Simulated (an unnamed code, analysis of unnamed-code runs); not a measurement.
# Charge state +2 of V_P in BP (F-43m), part 2 of 2

How does the lattice of BP (F-43m) respond to V_P at charge +2, and which states lie at the filling edge? The model is a cell of 64 host atoms with 1 P taken out.

unnamed code; plane-wave PAW DFT, r2SCAN; relaxation and single points of a defect supercell at fixed charge in a uniform background.

So far: Set-up; Relaxing the atoms, r2SCAN.

### Step 3. Single point

Level of this step: plane-wave PAW DFT, r2SCAN; single point of a charged defect supercell on the structure relaxed with r2SCAN (unnamed code).

The relaxed structure is kept and the sampling changed to a 2×2×2 shifted mesh. This run also reports how far each state near the gap is spread, and the spin density at the nuclei.

The sampling is now a 2×2×2 shifted mesh.

Input file qp2_M1.point/input.yaml:

```yaml
crystal:
  checkpoint: "../qp2_M1.relax_smeared.run"
  host: checkpoint
total_charge: 2
basis:
  ecutwfc: 500
  xc_grid: 2
hamiltonian:
  xc: r2scan
kpoints:
  mp_grid: { grid: [2, 2, 2], shift: [0.5, 0.5, 0.5] }
magnetization:
  spin_polarized: true
  initial_magnetization: 1
  spin_locking: { lock_magnetization: hard }
scf:
  occupations: { method: fermi_dirac, width: 0.01 }
  max_iter: 60
output:
  forces: true
  eigenvalues: true
  charged_corrections:
    epsilon: 9.3
    static_epsilon: 9.45
    defect_position: [0.375, 0.375, 0.375]
  eigenstates: { localisation: true }
  populations: true
  efg: {}
checkpoint:
  read: "../qp2_M1.relax_smeared.run"
  write: "../qp2_M1.point.run"
  compress: false
  write_wavefunctions: false
  write_every: 100000
```

Started as:

```bash
$ dft run input.yaml --threads 4 --pin off --max-ram 7536MiB --backend cpu --events-out ev --progress --plain --runs-dir out
```

Numbers of over 12 decimals in the logs are rounded to 6 here.

Log:

```text
[...]
Warning: the atoms were moved onto the symmetric positions of the space group found under crystal.symmetry.tolerance 1.0e-5 (fractional; [...]
[...]
Warning: checkpoint.read: the run can stay near the saved state's solution: 55 site(s) moved relative to the saved geometry (max |Δs| = 5.330e-6 fractional); [...]
crystal.checkpoint: the structure is that of <dir>, a `relax` run, at its step 8: its result, under r2scan at a charge of 2 e; 63 atoms read, 0 with a starting moment; crystal.structure_sha256 for this input is
[...]
Crystal: 63 atoms, lattice volume = 746.836 Å³
Basis set: ecut = 500 eV, 18949 PW (Γ), exchange–correlation on 144×144×144 points (8 copies of the dense FFT grid, shifted against one another)
Bands: 188, of which v1, the nominal top of the filled ones, is band 125 counted from 1 (124 counted from 0)
Symmetry: 6 space group operations
[...]
k-points: 2 of 8 (time reversal used)
[...]
Starting moments: Σ|m| = 1 μB on 63 of 63 sites; this step starts from the density that it was given
[...]
SCF iter  15: F=-28587.158272 eV  HF=-28587.158272 eV  |F-HF|=2.26e-10  |Δ(HF+E_count)|=   4.80e-9  Δρ=1.89e-7 (↑1.89e-7 ↓1.87e-7)  dr2=8.91e-10  dr2_τ=9.93e-12  dr2_m=4.60e-11  M=1.000 μB ∫|m|=1.205 μB  ethr=1.95e-12  ⟨swp⟩=4.0  Hψ=2090  notcnv=0
SCF 1 converged in 15 iterations: F = -28587.158272 eV  dr2 = 8.91e-10
[...]
this state was not tested for a lower state beside it, because the mixer in use, unlike msr1, does not test its closes by its own steps (another_mixer; see scf.mixing.algorithm and scf.lower_state_search)
SCF converged after 15 iterations
Magnetization: 1.0000 μB (125.0000 up, 124.0000 down)
Absolute magnetization: 1.2062 μB (∫|ρ↑−ρ↓|, with the PAW one-centre terms)
[...]
Per-site moments (μB) at R_I (Å): [(0.00027498, 0.808626), (0.0019235, 0.805447), (0.0019235, 0.805447), [... 60 left out ...]
Free energy (F): -28587.158272 eV
[...]
Internal energy: -28587.158270 eV  (E = F + TS)
E sigma→0 (E₀):  -28587.158271 eV
Entropy (-TS):   -0.000002 eV (-0.000 meV/atom)
Fermi energy:    8.532501 (↑ 8.914855, ↓ 8.532378) eV
[...]
--- Forces (eV/Å), atoms counted from 1 ---
  atom   1  B     -0.21729840    -0.21729840     0.21729840
  atom   2  B     -0.20180830    -0.12179930     0.12179930
  [... 8 atoms left out ...]
  atom  11  B     -0.32528677     0.18648007     0.32528677
  [... 1 atom left out ...]
  atom  13  P      0.09993655     0.20252585    -0.45751079
  atom  14  P      0.45751079     0.20252585    -0.09993655
  [... 3 atoms left out ...]
  atom  18  B     -0.32528677    -0.32528677    -0.18648007
  [... 1 atom left out ...]
  atom  20  P      0.09993655     0.45751079    -0.20252585
  [... 9 atoms left out ...]
  atom  30  P     -0.10252944     0.01927813    -0.01927813
  [... 2 atoms left out ...]
  atom  33  B      0.18648007    -0.32528677     0.32528677
  [... 2 atoms left out ...]
  atom  36  P      0.20252585     0.45751079    -0.09993655
  [... 8 atoms left out ...]
  atom  45  P      0.01927813     0.01927813     0.10252944
  [... 10 atoms left out ...]
  atom  56  B      0.28250914     0.28250914    -0.28250914
  [... 7 atoms left out ...]
  max |Σ_I F_I| component: 5.13e-4 eV/Å
--- PAW observables at the nuclei: V_zz in 10²¹ V/m², potentials from the cell's mean, atoms counted from 1 ---
  [... 20 lines on atoms farther from the defect left out ...]
  atom  11  B  V_zz =    +3.165430   η = 0.0028   by run symmetry: allowed
            electrostatic potential = -324.692264 V   contact ρ = 485.796531 e/Å³   contact ρ_s (e/Å³): all electrons +0.173442, valence +0.253514
  [... 2 lines on atoms farther from the defect left out ...]
  atom  13  P  V_zz =    +1.424233   η = 0.3908   by run symmetry: allowed
[...]
atom  14  P  V_zz =    +1.424233   η = 0.3908   by run symmetry: allowed
[...]
atom  18  B  V_zz =    +3.165430   η = 0.0028   by run symmetry: allowed
[...]
atom  20  P  V_zz =    +1.424233   η = 0.3908   by run symmetry: allowed
[...]
atom  30  P  V_zz =    +1.633543   η = 0.4384   by run symmetry: allowed
[...]
atom  33  B  V_zz =    +3.165430   η = 0.0028   by run symmetry: allowed
[...]
atom  36  P  V_zz =    +1.424233   η = 0.3908   by run symmetry: allowed
[...]
atom  45  P  V_zz =    +1.633543   η = 0.4384   by run symmetry: allowed
[...]
atom  56  B  V_zz =    +3.151821   η = 0.0000   by run symmetry: allowed
[...]
--- Charged-cell corrections in eV (Makov–Payne, q = +2.000 e, ε = 9.300 of the electrons, 9.450 with the ions) ---
[...]
E_corr1          = +0.968416  (monopole, q²α_M/2εL)
  F Makov-Payne    = n/a  (the rows are of the electrons' constant alone; dft place-levels tells what screens the charge)
[...]
--- Band table (eV) ---
[...]
[... further k-points left out ...]
--- Löwdin populations: 63 sites ---
  site symbol       q [e]    m [muB]
     0      B      3.6550     0.0004
     1      B      3.6699     0.0043
  [... 8 atoms left out ...]
    10      B      3.4277     0.2249
  [... 1 atom left out ...]
    12      P      4.2148    -0.0097
    13      P      4.2148    -0.0097
  [... 3 atoms left out ...]
    17      B      3.4277     0.2249
  [... 1 atom left out ...]
    19      P      4.2148    -0.0097
  [... 9 atoms left out ...]
    29      P      4.2112    -0.0088
  [... 2 atoms left out ...]
    32      B      3.4277     0.2249
  [... 2 atoms left out ...]
    35      P      4.2148    -0.0097
  [... 8 atoms left out ...]
    44      P      4.2112    -0.0088
  [... 10 atoms left out ...]
    55      B      3.4233     0.2162
  [... 7 atoms left out ...]
  spilling = 0.008513 (of n_electrons = 249.000000)
```

Run time: 89 s. Hardware: 4 threads of Arm Neoverse V2, shared host; peak memory 3.7 GiB.

In the SCF lines HF is the Harris–Foulkes energy and dr2 the Hartree energy of the density residual, in eV; the loop may stop once dr2 is under the threshold and the program's other checks hold. Hψ counts applications of the Hamiltonian.

Under r2SCAN at a 2×2×2 shifted mesh the largest force component on this structure is 0.46 eV/Å, so it isn't at rest in these settings.

States next to the filling edge at the first k-point, on the run's own zero (eigenstates.tsv). The participation number counts the atoms that a state is spread over, of 63; bands count from 0.

```csv
spin,band,energy (eV),occupation,participation,largest share on,share
down,118,7.424,1.00,50.9,P46,0.03
down,119,7.551,1.00,45.4,P63,0.06
down,120,7.551,1.00,45.4,P63,0.06
down,121,7.686,1.00,54.2,B9,0.02
down,122,8.275,1.00,59.2,B4,0.02
down,123,8.275,1.00,59.2,B3,0.02
down,124,8.658,0.00,13.6,B11,0.14
down,125,9.970,0.00,5.7,B56,0.40
down,126,10.484,0.00,8.6,B18,0.27
down,127,10.484,0.00,8.6,B11,0.29
down,128,10.979,0.00,60.6,P61,0.02
up,119,7.532,1.00,43.9,P63,0.06
up,120,7.532,1.00,43.9,P63,0.06
up,121,7.680,1.00,54.2,B9,0.02
up,122,8.092,1.00,16.8,B11,0.13
up,123,8.241,1.00,58.6,B4,0.03
up,124,8.241,1.00,58.6,B3,0.03
up,125,9.478,0.00,5.2,B56,0.42
up,126,9.970,0.00,8.2,B11,0.30
up,127,9.970,0.00,8.2,B18,0.26
up,128,10.969,0.00,60.6,P61,0.02
up,129,10.969,0.00,60.6,P60,0.02
```

Under r2SCAN at the first k-point of a 2×2×2 shifted mesh, the highest filled state is spin down, spread over 59 of 63 atoms, and the lowest empty one, 0.38 eV above it, is spin down, spread over 14 of 63 atoms.

Valence electrons by atom (Löwdin), nearest atoms first, with the excess over far atoms of the same element, which can also hold differences between inequivalent host sites (the log counts sites from 0):

```csv
atom,distance from the centre (Å),electrons,excess
B11,2.17,3.428,-0.219
B56,2.17,3.423,-0.223
B18,2.17,3.428,-0.219
B33,2.17,3.428,-0.219
P13,3.19,4.215,-0.009
P14,3.19,4.215,-0.009
P30,3.19,4.211,-0.013
P45,3.19,4.211,-0.013
```

The largest moments in the atoms' spheres: B18 0.07, B11 0.07, B33 0.07, B56 0.07, P31 0.01, P47 0.01 μB.

Contact couplings A = (2/3) μ0 ge μB gN μN ρs / (2S h), for each element's most abundant magnetic isotope:

```csv
atom,isotope,distance from the centre (Å),contact spin density (e/Å³),A (MHz)
B11,11B,2.17,0.173,36.9
B18,11B,2.17,0.173,36.9
B33,11B,2.17,0.173,36.9
B56,11B,2.17,0.170,36.2
P31,31P,6.40,0.127,34.2
P47,31P,6.40,0.127,34.2
P55,31P,6.41,0.127,34.2
P13,31P,3.19,-0.0453,-12.2
P14,31P,3.19,-0.0453,-12.2
P20,31P,3.19,-0.0453,-12.2
```

From the caveats of place-levels on the r2SCAN run of this state at a 2×2×2 shifted mesh, each cut to its opening words:

- charge +2 (1 μB): it parts from the run at its places by a charge that spreads by about 1.8 Å along one vector (1.6 Å or more is wide), by its potential at epsilon 9.3, taken [...]
- charge +2 (1 μB): a band-filling correction moves a carrier to the host's band edge, which changes its energy by -0.816 eV
- charge +2 (1 μB): the host's ions (past the first shell or, of a walk that freed a part, those that it held) aren't shown at rest: they stand up to 0.020 Å off their sites, 1.27 [...]
- charge +2 (1 μB): its sublattices stand up to 0.0085 Å off the host's, which by the two runs' forces adds about +0.07 eV to its energy against the host's, and moves the band [...]
- charge +2 (1 μB): flagged: stability check not made

### Step 4. Outcome

```json
{
 "charge": "+2",
 "total moment": "1.00 μB, locked in the input",
 "energy gained in the first finished relaxation of this state as set up": "2.46 eV, from the randomly displaced start",
 "largest displacement from the ideal sites": "0.21 Å",
 "atoms nearest to the centre": "B 2.17, B 2.17, B 2.17, B 2.17, P 3.19, P 3.19, P 3.19, P 3.19, P 3.19, P 3.20, P 3.20, P 3.20, P 3.20, P 3.21 Å",
 "highest filled state at the first k-point": "spin down, spread over 59 of 63 atoms",
 "lowest empty state at the first k-point": "0.38 eV above it, spin down, spread over 14 of 63 atoms"
}
```

At charge +2 the cell relaxes by 2.46 eV from its start (a figure that depends in part on that start) in its first finished relaxation; after the last one (r2SCAN) atoms stand up to 0.21 Å from the ideal sites; at the first k-point the highest filled state is spread over 59 of 63 atoms and the lowest empty one lies 0.38 eV above it. place-levels (r2SCAN) holds charge +2 at 1 μB, and puts (+2/+1) at -0.13 eV (with band filling) above the valence top, with a gap of 1.41 eV. The energy fell by 2.459 eV from the randomly displaced start; against the sites as typed, B56 ends farthest off, by 0.21 Å, once the mean shift is taken out. Against a neutral run at the same places, place-levels reads the difference in charge as wide (1.79 Å where it is widest against the cell, wide from 1.57 Å); the carrier so read can be that of either run. Under r2SCAN at a 2×2×2 shifted mesh, the place-levels run that reads this state adds a band-filling term of -0.82 eV, which it does where it finds carriers beyond a band edge of the host. Under r2SCAN the spin or a carrier reads as spread out; as far as it is, those hyperfine couplings shrink as the cell grows and aren't those of a centre alone. Keep in mind: r2SCAN makes the gap too small and tends to spread out bound carriers; force components of up to 0.46 eV/Å remain in a run at the final settings.

[Logs are printed without paths, hosts, clocks, repeated set-up lines and the standing remarks that a program may print on its own settings, such as how far it seeks lower states.]

[Hosts, paths, dates, database ids (printed as entryN), source tags and the programs' standing remarks are cut or masked in the printed files.]

[A defect's name tells the site on which it was built; relaxed atoms can leave that site.]

[For some hosts the program warned that the k-mesh of the response run may be too coarse for force constants and the static dielectric constant; such warnings are not shown here.]
